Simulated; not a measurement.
# Where Si_C puts its levels in the gap of SiC (F-43m), part 2 of 2

Charge states of Si_C in SiC (F-43m), set against the band edges. Model: a cell of 54 host atoms with 1 C taken out and 1 Si put in.

Place-levels on r2SCAN runs: charge-transition levels and formation energies with image-charge correction and potential alignment at the atomic sites; PAW set soft_1.

So far. Step 3 (Levels against the band edges, r2SCAN): Under r2SCAN the gap is 1.71 eV, (+2/+1) -0.08 (outside the gap) (with band filling), (+1/0) 0.32, (0/−1) 1.77 (outside the gap) (with band filling), (−1/−2) 1.75 (outside the gap) (with band filling) eV.

### Step 3. Levels against the band edges, r2SCAN (continued)

Limit set by the element alone; other compounds of these elements are not counted. Chemical potentials from the elements' reference states: Si 0.00 eV, C -0.71 eV. Formation energy by charge state (Si-rich; gap 1.71 eV):

| charge | at valence top (eV) | at conduction bottom (eV) | correction included (eV) |
| --- | --- | --- | --- |
| +2 | 3.96 | 7.38 | 0.91 |
| +1 | 3.89 | 5.60 | 0.34 |
| 0 | 4.20 | 4.20 | 0.00 |
| −1 | 5.97 | 4.26 | -0.61 |
| −2 | 7.72 | 4.30 | -1.25 |

```csv
Fermi level (eV),lowest formation energy (eV)
0.00,3.89
0.16,4.04
0.31,4.20
0.47,4.20
0.62,4.20
0.78,4.20
0.93,4.20
1.09,4.20
1.24,4.20
1.40,4.20
1.55,4.20
1.71,4.20
```

### Step 4. Placing the levels, PBEsol

PBEsol on the same structure is run to see how far the result rests on the functional, though not on the errors that semilocal functionals share.

File qm2.pbesol/input.yaml:

```yaml
crystal:
  checkpoint: "../qm2.relax.run"
  host: checkpoint
total_charge: -2
basis:
  ecutwfc: 420
  xc_grid: 2
hamiltonian:
  xc: pbesol
  pseudopotentials: { kind: paw, paw: { folder: soft_1 }, xc_functional: pbe }
kpoints:
  mp_grid: { grid: [2, 2, 2], shift: [0.5, 0.5, 0.5] }
scf:
  occupations: { method: fermi_dirac, width: 0.01 }
  max_iter: 100
output:
  forces: true
  eigenvalues: true
  charged_corrections:
    epsilon: 7.06
    static_epsilon: 10.43
    defect_position: [0.416667, 0.416667, 0.416667]
checkpoint:
  write: "../qm2.pbesol.run"
  compress: false
  write_wavefunctions: false
  write_every: 100000
```

It took 22 s on 4 threads of Arm Neoverse V1, shared host; peak memory 1.8 GiB; 85 s of CPU time.

File levels.pbesol.yaml:

```yaml
host:
  run: host.pbesol.run
  levels_from: { run: edges.pbesol.run }
states: [qm2.pbesol.run, qm1_M1.pbesol.run, q0.pbesol.run, qp1_M1.pbesol.run, qp2.pbesol.run, qm2_M2.pbesol.run, qp2_M2.pbesol.run]
geometry_from:
  qm2.pbesol.run: qm2.relax.run
  qm1_M1.pbesol.run: qm1_M1.relax.run
  q0.pbesol.run: q0.relax.run
  qp1_M1.pbesol.run: qp1_M1.relax.run
  qp2.pbesol.run: qp2.relax.run
  qm2_M2.pbesol.run: qm2_M2.relax.run
  qp2_M2.pbesol.run: qp2_M2.relax.run
  host.pbesol.run: host.relax.run
chemical_potentials:
  C:
    energy: -246.668769
    dataset: "<sha256 of the dataset>"
  Si:
    energy: -621.49341
    dataset: <sha256 of the dataset>
```

Command:

```sh
$ dft place-levels levels.pbesol.yaml -- --threads 4 --pin off --max-ram 7536MiB
```

Numbers of over 12 decimals in the logs are rounded to 6 here.

What it wrote:

```text
(+2/+1) 0.000 eV above the valence edge (-0.177 eV without the band-filling correction), 1.243 eV under the conduction edge
(+1/0) 0.319 eV above the valence edge, 0.924 eV under the conduction edge
[...]
formation energy of charge +2: +4.051 eV with the Fermi level at the valence edge
formation energy of charge +1: +4.051 eV with the Fermi level at the valence edge
formation energy of charge 0: +4.371 eV with the Fermi level at the valence edge
formation energy of charge -1: +5.647 eV with the Fermi level at the valence edge
formation energy of charge -2: +6.909 eV with the Fermi level at the valence edge
  edges by pbesol of host.levels_from (edges.pbesol.run), its mesh sampled to repeats of 33.89 Å (the valence edge +0.096 eV and the conduction edge -0.480 eV from those of the host's own run), gap 1.243 eV; the host is sampled to repeats of 18.48 Å
[... the lines on each state left out ...]
```

It took 0.49 s on 4 threads.

Under PBEsol the gap is 1.24 eV, (+2/+1) 0.00 (with band filling), (+1/0) 0.32, (0/−1) 1.28 (outside the gap) (with band filling), (−1/−2) 1.26 (outside the gap) (with band filling) eV; the stage before (r2SCAN) gave a gap of 1.71 eV and levels within 0.49 eV of these.

### Step 5. A changed set-up

A choice is tested by changing it alone.

levels.try0.yaml is levels.point.yaml with these lines changed:

```diff
-epsilon: 7.06
-static_epsilon: 10.43
+epsilon: 500.0
+static_epsilon: 500.0
```

Command:

```sh
$ dft place-levels levels.try0.yaml -- --threads 4 --pin off --max-ram 7536MiB
```

What it wrote:

```text
(+2/+1) 0.275 eV above the valence edge, 1.435 eV under the conduction edge
(+1/0) 0.474 eV above the valence edge, 1.236 eV under the conduction edge
[...]
formation energy of charge +2: +4.163 eV with the Fermi level at the valence edge
formation energy of charge +1: +4.439 eV with the Fermi level at the valence edge
formation energy of charge 0: +4.913 eV with the Fermi level at the valence edge
formation energy of charge -1: +6.681 eV with the Fermi level at the valence edge
formation energy of charge -2: +8.431 eV with the Fermi level at the valence edge
vertical -2 to 0: no energy, since no alignment is typed
vertical -1 to 0: no energy, since no alignment is typed
vertical +1 to 0: no energy, since no alignment is typed
vertical +2 to 0: no energy, since no alignment is typed
vertical -2 to 0: no energy, since no alignment is typed
vertical +2 to 0: no energy, since no alignment is typed
  edges by r2scan, gap 1.710 eV; the host is sampled to repeats of 18.48 Å
[... the lines on each state left out ...]
```

The job ended after 0.84 s (4 threads of Arm Neoverse V1, shared host).

The change: a very large dielectric constant, which removes the point-charge term and changes the alignment.

Levels in eV above the valence top; the changed ones are not the defect's:

|  | gap (eV) | (+2/+1) | (+1/0) | (0/−1) | (−1/−2) |
| --- | --- | --- | --- | --- | --- |
| changed | 1.71 | 0.28 | 0.47 | 1.77 | 1.75 |
| as set up | 1.71 | -0.08 | 0.32 | 1.77 | 1.75 |

The largest shift is 0.35 eV, band-filling terms included.

### Step 6. Side by side

Levels between neighbouring charges, in eV above each run's own valence top:

|  | gap (eV) | (+2/+1) | (+1/0) | (0/−1) | (−1/−2) | CPU time a state at this stage (restarts are quicker than cold starts) |
| --- | --- | --- | --- | --- | --- | --- |
| r2SCAN, 2×2×2 shifted mesh | 1.71 | -0.08 | 0.32 | 1.77 | 1.75 | 2.8 min |
| PBEsol on r2SCAN structures, 2×2×2 shifted mesh | 1.24 | 0.00 | 0.32 | 1.28 | 1.26 | 2.6 min |

### Step 7. Summary of results

| Quantity | Value |
| --- | --- |
| gap of the host | 1.71 eV (r2SCAN) |
| level (plus 2/plus 1) | 0.08 eV below the valence top (-0.20 eV above the valence top without the band-filling term) |
| level (plus 1/0) | 0.32 eV above the valence top |
| level (0/minus 1) | 1.77 eV above the valence top, past the conduction bottom, not a change between lowest states (2.40 eV above the valence top without the band-filling term) |
| level (minus 1/minus 2) | 1.75 eV above the valence top, past the conduction bottom, not a change between lowest states (2.77 eV above the valence top without the band-filling term) |
| lowest of the charges placed, just above the valence top (0.02 eV) | +1 |
| lowest of the charges placed, just below the conduction bottom (0.02 eV) | 0 |
| lowest formation energy at mid-gap of the charges run, C-rich | 5.62 eV |
| lowest formation energy at mid-gap of the charges run, Si-rich | 4.20 eV |

Of the charges placed (−2, −1, 0, +1 and +2), the lowest changes at 0.32 eV (+1/0) above the valence top, in a gap of 1.71 eV. (+1/0) lies nearer to a band edge than the share of the finite-size correction in it (0.34 eV), and that correction holds for a localised charge alone. States placed: +2 at 2 μB and 0 μB; +1 at 1 μB; 0 at 0 μB; −1 at 1 μB; −2 at 0 μB and 2 μB. Other spin states or structures, where not listed, weren't placed. The program finds carriers beyond a band edge of the host and adds a band-filling term at charge −2 (-1.65 eV), −1 (-0.63 eV) and +2 (-0.12 eV); steps to such a charge show no bound level, and a defect level inside a band would be read the same way. The program doubts the alignment of potentials for at least one state, a sign that the cell is small. What this leaves open: r2SCAN makes the gap too small and tends to spread out bound carriers.

Comparison with the measured values:

| quantity | measured | PBEsol | r2SCAN |
| --- | --- | --- | --- |
| band gap (least gap of the host) (eV) | 2.4 | 1.24 (-1.16 eV) | 1.71 (-0.69 eV) |

Measured values from pmc:7200658 (2020).

**Verdict.** For the band gap, of the levels listed nearest comes r2SCAN (-0.69 eV, a clear miss) and farthest PBEsol (-1.16 eV, a clear miss). Local and semilocal functionals usually give gaps below the measured ones. Zero-point and thermal motion shift the measured gap.

[Logs are printed without paths, hosts, clocks, repeated set-up lines and the standing remarks that a program may print on its own settings, such as how far it seeks lower states.]

[Hosts, paths, dates, database ids (printed as entryN), source tags and the programs' standing remarks are cut or masked in the printed files.]

[Where a table of states has a column of steps, it counts the stored structures, which are thinned; the runs took as many ionic steps or more.]

[A defect's name tells the site on which it was built; relaxed atoms can leave that site.]

[For some hosts the program warned that the k-mesh of the response run may be too coarse for force constants and the static dielectric constant; such warnings are not shown here.]
